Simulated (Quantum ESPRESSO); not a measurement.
# Al L₃ ELNES/XANES of Dy3AlC (Pm-3m) from DFT, part 2 of 4

Aim: the near-edge shape at the Al L₃ edge of Dy3AlC (Pm-3m), and what the core hole does to it.

Quantum ESPRESSO 7.5; X-ray absorption near-edge structure, plane-wave PAW LDA, one-electron final states by a Lanczos continued fraction.

So far. Step 2 (Ground state of the crystal): The mesh shows no gap, so the system is treated as a metal and the core electron is put at the Fermi level (neutral cell). Step 3 (Spectrum without a core hole, Al atom 4): Main maxima below 24 eV (height): 2.1 eV (1.58), 4.2 eV (2.08), 6.4 eV (1.96), 9.4 eV (1.25), 13.9 eV (0.66) and 17.4 eV (0.65). At an L edge the dipole rule allows s and d final states: the first features are the absorber's empty s states, and d weight takes over some eV higher.

## 6. The atom with a core hole

Level of this step: all-electron atom with a core hole and its PAW potential, LDA, scalar-relativistic (Quantum ESPRESSO).

The final state has one core electron fewer, so a PAW data set is made for an atom with that hole.

Input file Al.lda-n-kjpaw-2pch.ld1.in:

```
&input
   title='Al', zed=13., rel=1, iswitch=3, dft='PZ',
   config='1s2 2s2 2p5 3s2 3p2 3d-1'
/
&inputp
   file_pseudopw='Al.lda-n-kjpaw-2pch.UPF', author='',
   lpaw=.true.,
   pseudotype=3,
   lloc=-1,
   rcloc=1.9,
   which_augfun='PSQ',
   rmatch_augfun_nc=.true.,
   nlcc=.true.,
   new_core_ps=.true.,
   rcore=1.8,
   tm=.true.,
   zval=4,
   lgipaw_reconstruction=.true., use_paw_as_gipaw=.true.
/
6
3S  1  0  2.00  0.00  1.70  1.90  0.0
3S  1  0  0.00  6.00  1.70  1.90  0.0
3P  2  1  2.00  0.00  1.70  2.00  0.0
3P  2  1  0.00  3.50  1.70  2.00  0.0
3D  3  2  0.00  0.10  1.70  1.90  0.0
3D  3  2  0.00  0.30  1.70  1.90  0.0
```

Launch:

```
> ld1.x < Al.lda-n-kjpaw-2pch.ld1.in > Al.lda-n-kjpaw-2pch.ld1.out
```

The program printed:

```text
     [... banner and references ...]
PAW data will be used for GIPAW calculation
     --------------------------- All-electron run ----------------------------

     Al
     scalar relativistic calculation

     atomic number is 13.00
     dft =PZ   lsd =0 sic =0 latt =0  beta=0.20 tr2=1.0E-14
     Exchange-correlation= PZ
                           (   1   1   0   0   0   0   0)
     mesh =1135 r(mesh) = 100.48924 a.u. xmin = -7.00 dx = 0.01250
     1 Ry =  13.60569312 eV, c = 137.03599908

     n l     nl                  e(Ry)          e(Ha)          e(eV)
     1 0     1S 1( 2.00)      -112.4672       -56.2336     -1530.1947
     2 0     2S 1( 2.00)        -9.1516        -4.5758      -124.5135
     2 1     2P 1( 5.00)        -6.4308        -3.2154       -87.4949
[...]
final scf error:  2.8E-15 reached in  17 iterations

     Etot =    -478.008150 Ry,    -239.004075 Ha,   -6503.632199 eV

     Ekin =     478.408943 Ry,     239.204472 Ha,    6509.085272 eV
     Encl =   -1134.140170 Ry,    -567.070085 Ha,  -15430.763117 eV
     Eh   =     211.247733 Ry,     105.623867 Ha,    2874.171832 eV
     Exc  =     -33.524656 Ry,     -16.762328 Ha,    -456.126185 eV

     normalization and overlap integrals

     s(1S/1S) =  1.000000  <r> =   0.1206  <r2> =    0.0196  r(max) =   0.0789
     s(1S/2S) = -0.000673
     s(1S/3S) = -0.000196
     s(2S/2S) =  1.000000  <r> =   0.6113  <r2> =    0.4462  r(max) =   0.4892
     s(2S/3S) = -0.000098
     s(2P/2P) =  1.000000  <r> =   0.5750  <r2> =    0.4162  r(max) =   0.4158
     s(2P/3P) = -0.000066
     s(3S/3S) =  1.000000  <r> =   2.2524  <r2> =    5.9151  r(max) =   1.8637
     s(3P/3P) =  1.000000  <r> =   2.8447  <r2> =    9.7170  r(max) =   2.2201

[...]
final scf error:  2.8E-15 reached in  17 iterations

     Etot =    -478.008150 Ry,    -239.004075 Ha,   -6503.632199 eV

     Ekin =     478.408943 Ry,     239.204472 Ha,    6509.085272 eV
     Encl =   -1134.140170 Ry,    -567.070085 Ha,  -15430.763117 eV
     Eh   =     211.247733 Ry,     105.623867 Ha,    2874.171832 eV
     Exc  =     -33.524656 Ry,     -16.762328 Ha,    -456.126185 eV

     normalization and overlap integrals

     s(1S/1S) =  1.000000  <r> =   0.1206  <r2> =    0.0196  r(max) =   0.0789
     s(1S/2S) = -0.000673
     s(1S/3S) = -0.000196
     s(2S/2S) =  1.000000  <r> =   0.6113  <r2> =    0.4462  r(max) =   0.4892
     s(2S/3S) = -0.000098
     s(2P/2P) =  1.000000  <r> =   0.5750  <r2> =    0.4162  r(max) =   0.4158
     s(2P/3P) = -0.000066
     s(3S/3S) =  1.000000  <r> =   2.2524  <r2> =    5.9151  r(max) =   1.8637
     s(3P/3P) =  1.000000  <r> =   2.8447  <r2> =    9.7170  r(max) =   2.2201

     ------------------------ End of All-electron run ------------------------

     ---------------------- Testing the pseudopotential ----------------------

     Al
     scalar relativistic calculation

     atomic number is 13.00   valence charge is  4.00
     dft = SLA  PZ   NOGX NOGC   lsd =0 sic =0 latt =0  beta=0.20 tr2=1.0E-14
     mesh =1135 r(mesh) = 100.48924 xmin = -7.00 dx = 0.01250

     n l     nl             e AE (Ry)        e PS (Ry)    De AE-PS (Ry)
     1 0     3S   1( 2.00)       -0.75520       -0.75521        0.00000
     2 1     3P   1( 2.00)       -0.30799       -0.30799        0.00000

     eps = 8.7E-16  iter =  3

     Etot =    -478.008150 Ry,    -239.004075 Ha,   -6503.632199 eV
     Etotps =   -38.374998 Ry,     -19.187499 Ha,    -522.118445 eV

     Ekin =      10.047449 Ry,       5.023724 Ha,     136.702502 eV
     Encl =     -20.612957 Ry,     -10.306479 Ha,    -280.453569 eV
     Ehrt =       5.715166 Ry,       2.857583 Ha,      77.758794 eV
     Ecxc =     -33.524655 Ry,     -16.762328 Ha,    -456.126171 eV
     (Ecc =      -0.480616 Ry,      -0.240308 Ha,      -6.539108 eV)

     ---------------------- End of pseudopotential test ----------------------
```

It took 0.73 s on 1 MPI rank of AMD EPYC 9R45, shared host; peak memory 0.13 GiB.

## 7. Supercell with XCH, Al atom 4

The holes are 6.9 Å apart. The excited electron is kept in the cell, where it fills the lowest empty states and screens the hole.

Input file scf.in:

```
&control
   calculation='scf', prefix='x', pseudo_dir='../pp', outdir='tmp', tprnfor=.true.
/
&system
   ibrav=0, nat=10, ntyp=4, nbnd=50
   ecutwfc=40, ecutrho=400
   occupations='smearing', smearing='mv', degauss=0.015
/
&electrons
   conv_thr=1.0e-07, electron_maxstep=120
   mixing_beta=0.5
/
ATOMIC_SPECIES
Dy 1.0 Dy.lda-spdn-kjpaw.UPF
Al0 1.0 Al.lda-n-kjpaw-2pch.UPF
Al 1.0 Al.lda-n-kjpaw.UPF
C 1.0 C.lda-n-kjpaw.UPF
CELL_PARAMETERS angstrom
  4.87033250 0.00000000 4.87033250
  0.00000000 4.87033250 4.87033250
  0.00000000 -4.87033250 4.87033250
ATOMIC_POSITIONS crystal
Dy   0.50000000 0.00000000 0.50000000
Dy   0.50000000 0.50000000 0.00000000
Dy   0.50000000 0.00000000 0.00000000
Dy   0.50000000 0.50000000 0.50000000
Dy   0.00000000 0.50000000 0.00000000
Dy   0.00000000 0.00000000 0.50000000
Al0  0.00000000 0.00000000 0.00000000
Al   0.00000000 0.50000000 0.50000000
C    0.50000000 0.25000000 0.75000000
C    0.50000000 0.75000000 0.25000000
K_POINTS automatic
5 5 5 0 0 0
```

Launch:

```
> OMP_NUM_THREADS=1 mpirun --oversubscribe --bind-to none -np 4 pw.x -nk 4 -in scf.in > scf.out
```

The program printed:

```text
     [... banner and references ...]
[banner, memory and clock lines left out]
using ibrav=0 with symmetry is DISCOURAGED, use correct ibrav instead

     G-vector sticks info

     bravais-lattice index     =            0
     lattice parameter (alat)  =      13.0158  a.u.
     unit-cell volume          =    1559.2022 (a.u.)^3
     number of atoms/cell      =           10
     number of atomic types    =            4
     number of electrons       =        81.00
     number of Kohn-Sham states=           50
     kinetic-energy cutoff     =      40.0000  Ry
     charge density cutoff     =     400.0000  Ry
     scf convergence threshold =      1.0E-07
     mixing beta               =       0.5000
     number of iterations used =            8  plain     mixing
     Exchange-correlation= SLA  PZ   NOGX NOGC
                           (   1   1   0   0   0   0   0)

     celldm(1)=  13.015848  celldm(2)=   0.000000  celldm(3)=   0.000000
     celldm(4)=   0.000000  celldm(5)=   0.000000  celldm(6)=   0.000000

     crystal axes: (cart. coord. in units of alat)
               a(1) = (   0.707107   0.000000   0.707107 )
               a(2) = (   0.000000   0.707107   0.707107 )
               a(3) = (   0.000000  -0.707107   0.707107 )

     reciprocal axes: (cart. coord. in units 2 pi/alat)
               b(1) = (  1.414214  0.000000 -0.000000 )
               b(2) = ( -0.707107  0.707107  0.707107 )
               b(3) = ( -0.707107 -0.707107  0.707107 )

     PseudoPot. #1 for Dy:     Pseudo is Projector augmented-wave + core cor, Zval = 11.0

     PseudoPot. #2 for Al:     Pseudo is Projector augmented-wave + core cor, Zval =  4.0

[...]
Davidson diagonalization with overlap
     ethr =  1.34E-09,  avg # of iterations =  5.0

     End of self-consistent calculation

          k = 0.0000 0.0000 0.0000 (  6615 PWs)   bands (ev):

   -37.4255 -37.3686 -37.3686 -37.3686 -37.3407 -37.3407 -13.8232 -13.5573
   -13.5573 -13.5573 -13.5188 -13.5188 -13.5188 -13.2043 -13.2043 -13.2043
   -12.9992 -12.9992 -12.9992 -12.8948 -12.8948 -12.8948 -12.8176 -12.8176
    -0.3376   2.1972   2.8732   4.6610   5.8794   5.8794   5.8794   8.6528
     8.6528   8.6528   8.6706   8.6706   9.2469   9.2469   9.2469   9.3650
     9.3650   9.3650  10.6512  10.6512  10.6512  10.8887  10.8887  10.8887
    11.5915  11.5916

     [... bands of 9 further k-points ...]

     the Fermi energy is     9.7423 ev

!    total energy              =   -3541.34882916 Ry
     total all-electron energy =   -146906.502513 Ry
     estimated scf accuracy    <       0.00000001 Ry
     smearing contrib. (-TS)   =      -0.00165806 Ry
     internal energy E=F+TS    =   -3541.34717110 Ry

     The total energy is F=E-TS. E is the sum of the following terms:
     one-electron contribution =    -111.94452287 Ry
     hartree contribution      =      91.40370484 Ry
     xc contribution           =    -382.20741718 Ry
     ewald contribution        =    -372.85062048 Ry
     one-center paw contrib.   =   -2765.74831541 Ry

     convergence has been achieved in  11 iterations

     Forces acting on atoms (cartesian axes, Ry/au):

     atom    1 type  1   force =    -0.00000000   -0.00000000    0.00000000
     atom    2 type  1   force =    -0.00000000    0.00000000    0.00000000
     atom    3 type  1   force =    -0.00000000   -0.00000000   -0.00000000
[...]
atom    9 type  4   force =     0.00000000   -0.00000000   -0.00000000
     atom   10 type  4   force =    -0.00000000    0.00000000   -0.00000000

     Total force =     0.000000     Total SCF correction =     0.000000

     XML data file, charge density, pseudopotentials, collected wavefunctions
```

It took 22 s on 4 MPI ranks; peak memory 0.37 GiB.

Energy with the hole: -1998764.791 eV, cores included.

## 8. Spectrum with XCH, Al atom 4

The Lanczos recursion gives the spectrum without computing empty bands; each polarisation needs a run of its own on the full k mesh. xe0 is set between filled and empty states, and states below it are cut, here at the Fermi level, which holds the excited electron. The file of filecore holds the core orbital, taken from the hole-free data set.

Input file xspectra.in:

```
&input_xspectra
   calculation='xanes_dipole', edge='L3'
   prefix='x', outdir='tmp', xiabs=2, xe0=9.7423
   xonly_plot=.false., x_save_file='xanes.sav'
   xniter=3000, xcheck_conv=20, xerror=0.005
   xcoordcrys=.false., xepsilon(1)=1, xepsilon(2)=0, xepsilon(3)=0
/
&plot
   xnepoint=413, xemin=-10, xemax=45, terminator=.true., cut_occ_states=.true.
   xgamma=0.4
/
&pseudos
   filecore='../Al.wfc'
/
&cut_occ
   cut_desmooth=0.1, cut_stepl=0.05, cut_stepu=0.05, cut_ierror=1e-5
/
6 6 6 0 0 0
```

Launch:

```
> OMP_NUM_THREADS=1 mpirun --oversubscribe --bind-to none -np 4 xspectra.x -nk 4 -in xspectra.in > xspectra.out
```

The program printed:

```text
     [... banner and references ...]
Reading input_file

     calculation: xanes_dipole

     xepsilon  [cartesian coordinates]:   1.000000   0.000000   0.000000

     xonly_plot: FALSE
        => complete calculation: Lanczos + spectrum plot

     filecore (core-wavefunction file): ../Al.wfc

     main plot parameters:
        cut_occ_states: TRUE
        gamma_mode:  constant
        -> using xgamma [eV]:  0.40
        xemin [eV]: -10.00
        xemax [eV]:  45.00
        xnepoint:  413
        xe0 [eV]:   9.742300 (energy zero read in input file)

     WARNING: variable ef_r is obsolete

                      Reading SCF save directory: x.save

     tmp/x.save/

     Exchange-correlation= PZ
                           (   1   1   0   0   0   0   0)

     G-vector sticks info

                           Getting the Fermi energy

     From SCF save directory:
        ehomo [eV]:   10.0769 (highest occupied level)
        elumo [eV]:   10.2085 (lowest occupied level)
        ef    [eV]:   10.0769

     -> ef (in eV) will be written in x_save_file

                           Energy zero of the spectrum

     -> ef will NOT be used as energy zero of the spectrum
       (because xe0 read in input file)

     G-vector sticks info

     bravais-lattice index     =            0
     lattice parameter (alat)  =      13.0158  a.u.
     unit-cell volume          =    1559.2022 (a.u.)^3
     number of atoms/cell      =           10
     number of atomic types    =            4
     number of electrons       =        81.00
     number of Kohn-Sham states=           50
     kinetic-energy cutoff     =      40.0000  Ry
     charge density cutoff     =     400.0000  Ry
     Exchange-correlation= PZ
                           (   1   1   0   0   0   0   0)

     celldm(1)=  13.015848  celldm(2)=   0.000000  celldm(3)=   0.000000
     celldm(4)=   0.000000  celldm(5)=   0.000000  celldm(6)=   0.000000

     crystal axes: (cart. coord. in units of alat)
               a(1) = (   0.707107   0.000000   0.707107 )
               a(2) = (   0.000000   0.707107   0.707107 )
               a(3) = (   0.000000  -0.707107   0.707107 )

     reciprocal axes: (cart. coord. in units 2 pi/alat)
               b(1) = (  1.414214  0.000000 -0.000000 )
               b(2) = ( -0.707107  0.707107  0.707107 )
               b(3) = ( -0.707107 -0.707107  0.707107 )

     PseudoPot. #1 for Dy:     Pseudo is Projector augmented-wave + core cor, Zval = 11.0

     PseudoPot. #2 for Al:     Pseudo is Projector augmented-wave + core cor, Zval =  4.0

     PseudoPot. #3 for Al:     Pseudo is Projector augmented-wave + core cor, Zval =  3.0

     ../pp/C.lda-n-kjpaw.UPF
     Pseudo is Projector augmented-wave + core cor, Zval =  4.0
     Shape of augmentation charge: PSQ
     Using radial grid of 1073 points,  4 beta functions with:
                l(1) =   0
                l(2) =   0
                l(3) =   1
                l(4) =   1
     Q(r) pseudized with 0 coefficients

     atomic species   valence    mass     pseudopotential
     Dy               11.00     1.00000     Dy( 1.00)
     Al0               4.00     1.00000     Al( 1.00)
     Al                3.00     1.00000     Al( 1.00)
     C                 4.00     1.00000     C ( 1.00)

     48 Sym. Ops., with inversion, found

   Cartesian axes

     site n.     atom                  positions (alat units)
         1        Dy     tau(   1) = (   0.3535534  -0.3535534   0.7071068  )
         2        Dy     tau(   2) = (   0.3535534   0.3535534   0.7071068  )
         3        Dy     tau(   3) = (   0.3535534   0.0000000   0.3535534  )
         4        Dy     tau(   4) = (   0.3535534   0.0000000   1.0606602  )
         5        Dy     tau(   5) = (   0.0000000   0.3535534   0.3535534  )
         6        Dy     tau(   6) = (   0.0000000  -0.3535534   0.3535534  )
         7        Al0    tau(   7) = (   0.0000000   0.0000000   0.0000000  )
         8        Al     tau(   8) = (   0.0000000   0.0000000   0.7071068  )
[...]
Number of k-points >= 100: set verbosity='high' to print them.

     Dense  grid:   210823 G-vectors     FFT dimensions: (  90,  90,  90)

     Smooth grid:    53377 G-vectors     FFT dimensions: (  54,  54,  54)

     The potential is recalculated from file :
     tmp/x.save/charge-density

     Starting wfcs are   94 atomic wfcs
     Checking if some PAW data can be deallocated...

               Reading core wavefunction file for the absorbing atom

     ../Al.wfc successfully read

                              Attributing the PAW radii
                     for the absorbing atom [units: Bohr radius]

        PAW proj 1: r_paw(l= 0)= 2.85  (1.5*r_cut)
        PAW proj 2: r_paw(l= 0)= 2.85  (1.5*r_cut)
        PAW proj 3: r_paw(l= 1)= 3.00  (1.5*r_cut)
        PAW proj 4: r_paw(l= 1)= 3.00  (1.5*r_cut)
        PAW proj 5: r_paw(l= 2)= 2.85  (1.5*r_cut)
        PAW proj 6: r_paw(l= 2)= 2.85  (1.5*r_cut)

        NB: The calculation will not necessary use all these r_paw values.
            - For a edge in the electric-dipole approximation,
              only the r_paw(l=1) values are used.
            - For a K edge in the electric-quadrupole approximation,
              only the r_paw(l=2) values are used.

            - For a L2 or L3 edge in the electric-quadrupole approximation,

              all projectors (s, p and d) are used.

     init_gipaw_1: projectors nearly linearly dependent:
     ntyp =  2, l/n1/n2 =  2 2 1  0.99901522
     init_gipaw_1: projectors nearly linearly dependent:
     ntyp =  3, l/n1/n2 =  2 2 1  0.99927789
     init_gipaw_1: projectors nearly linearly dependent:
     ntyp =  4, l/n1/n2 =  1 2 1  0.99384611

                          Starting XANES calculation
                     in the electric dipole approximation
     Method of calculation based on the Lanczos recursion algorithm
        - STEP 1: Construction of a kpoint-dependent Lanczos basis,
          in which the Hamiltonian is tridiagonal (each 'iter'
          corresponds to the calculation of one more Lanczos vector)
        - STEP 2: Calculation of the cross-section as a continued fraction
          averaged over the k-points.

     ... Begin STEP 1 ...

        Radial transition matrix element(s) used in the calculation of the
        initial vector of the Lanczos basis (|tilde{phi}_abs> normalized)
l =  2    Radial matrix element proj. ( 1)=    0.44920250
l =  2    Radial matrix element proj. ( 2)=    0.46446296
l =  0    Radial matrix element proj. ( 1)=    0.27893331
l =  0    Radial matrix element proj. ( 2)=    0.11056151
NB: the    54 k-point are not all listed below because npool=  4

               Lanczos Number                 1  of            4

        |-------------------------------------------------------------
        ! k-point #     1:  ( 0.0000,  0.0000,  0.0000),  0.0093,   1
        |-------------------------------------------------------------
        |   Norm of the initial Lanczos vector: 0.29857352E+00
        |   Estimated error at iter     20:   1.00539386
        |   Estimated error at iter     40:   0.51043031
        |   Estimated error at iter     60:   0.40210300
        |   Estimated error at iter     80:   0.14618147
        |   Estimated error at iter    100:   0.26631352
[...]
!   => CONVERGED at iter    260 with error=  0.00444139
        |-------------------------------------------------------------
        ! k-point #     2:  (-0.1179, -0.1179,  0.1179),  0.0093,   1
        |-------------------------------------------------------------
        |   Norm of the initial Lanczos vector: 0.29857642E+00
[...]
|   Estimated error at iter    440:   0.00659956
        |   Estimated error at iter    460:   0.00863997
        |   Estimated error at iter    480:   0.00725711
        !   => CONVERGED at iter    500 with error=  0.00429931
        |-------------------------------------------------------------
     [... 213 further k-points ...]
        ! k-point #    54:  (-0.5893, -0.3536,  0.8250),  0.0093,   1
        |-------------------------------------------------------------
        |   Norm of the initial Lanczos vector: 0.29857788E+00

     Results of STEP 1 successfully written in x_save_file
     x_save_file name:
     ->  xanes.sav
     x_save_file version:  2

     ... End STEP 1 ...

     ... Begin STEP 2 ...

     The spectrum is calculated using the following parameters:
        xe0 [eV]:    9.7423
        the occupied states are elimintate from the spectrum
        xemin [eV]: -10.00
        xemax [eV]:  45.00
        xnepoint:  413
        constant broadening parameter [eV]:    0.400
        Core level energy [eV]:  -72.50
         (from electron binding energy of neutral atoms in X-ray data booklet)

     Cross-section successfully written in xanes.dat

     ... End STEP 2 ...

                                END JOB XSpectra
```

Elapsed: 5.1 min, on 4 MPI ranks; peak memory 0.29 GiB; 21 min of CPU time.

The Al L₃ spectrum, Al atom 4, excited-electron core hole (neutral cell) (energy from the energy zero of the input (xe0, at the border of filled and empty states); intensity scaled to a mean of 1 over the first 20 eV; the points at xe0, where the cut of filled states can leave a spike, are interpolated):

| E (eV) | intensity |
| --- | --- |
| -2.0 | 0.06 |
| -1.5 | 0.08 |
| -1.0 | 0.12 |
| -0.5 | 0.19 |
| 0.0 | 0.42 |
| 0.5 | 0.69 |
| 1.0 | 0.95 |
| 1.5 | 1.38 |
| 2.0 | 1.42 |
| 2.5 | 1.21 |
| 3.0 | 1.60 |
| 3.5 | 2.03 |
| 4.0 | 1.97 |
| 4.5 | 1.63 |
| 5.0 | 1.69 |
| 5.5 | 1.78 |
| 6.0 | 1.84 |
| 6.5 | 1.62 |
| 7.0 | 1.52 |
| 7.5 | 1.21 |
| 8.0 | 1.15 |
| 8.5 | 1.16 |
| 9.0 | 1.16 |
| 9.5 | 0.98 |
| 10.0 | 0.92 |
| 10.5 | 0.92 |
| 11.0 | 0.85 |
| 11.5 | 0.74 |
| 12.0 | 0.63 |
| 12.5 | 0.62 |
| 13.0 | 0.63 |
| 13.5 | 0.60 |
| 14.0 | 0.58 |
| 14.5 | 0.56 |
| 15.0 | 0.54 |
| 15.5 | 0.57 |
| 16.0 | 0.59 |
| 16.5 | 0.65 |
| 17.0 | 0.65 |
| 17.5 | 0.59 |
| 18.0 | 0.53 |
| 18.5 | 0.46 |
| 19.0 | 0.48 |
| 19.5 | 0.48 |
| 20.0 | 0.49 |
| 20.5 | 0.55 |
| 21.0 | 0.58 |
| 21.5 | 0.62 |
| 22.0 | 0.60 |
| 22.5 | 0.56 |
| 23.0 | 0.50 |
| 23.5 | 0.49 |
| 24.0 | 0.51 |
| 24.5 | 0.52 |
| 25.0 | 0.57 |
| 25.5 | 0.62 |
| 26.0 | 0.53 |
| 26.5 | 0.50 |
| 27.0 | 0.48 |
| 27.5 | 0.48 |
| 28.0 | 0.47 |
| 28.5 | 0.47 |
| 29.0 | 0.49 |
| 29.5 | 0.47 |
| 30.0 | 0.44 |
| 30.5 | 0.39 |
| 31.0 | 0.34 |
| 31.5 | 0.34 |
| 32.0 | 0.37 |

Main maxima below 24 eV (height): 1.7 eV (1.58), 3.6 eV (2.03), 6.0 eV (1.85), 8.8 eV (1.20), 16.7 eV (0.66) and 21.5 eV (0.62). 

The total-energy difference is 72.60 eV. Two terms are added: -0.74 eV, since the hole is spin-paired here and a spin-polarised one costs that much less in the free atom (computed apart); −0.15 eV, a third of the tabulated L₂–L₃ splitting, since the scalar-relativistic hole is their mean. The photon energy is then 71.71 eV. The tabulated edge of the element is 72.5 eV. The functional leaves an error of a few eV in such absolute values.

(Continued in part 3 of 4.)

[Banner, clock and machine lines of the logs are left out without a mark of their own.]

[Logs are printed without paths, hosts, clocks, repeated set-up lines and the standing remarks that a program may print on its own settings, such as how far it seeks lower states.]

[Hosts, paths, dates, database ids (printed as entryN), source tags and the programs' standing remarks are cut or masked in the printed files.]

[Lists of maxima count a maximum above −3 eV only where it reaches 4 % of the highest in the window and stands out from its surroundings by 2 % of it (1.5 % where it reaches 55 %); shoulders and weaker maxima are passed over, and of the rest the first, up to two pre-edge ones and the few strongest are named.]
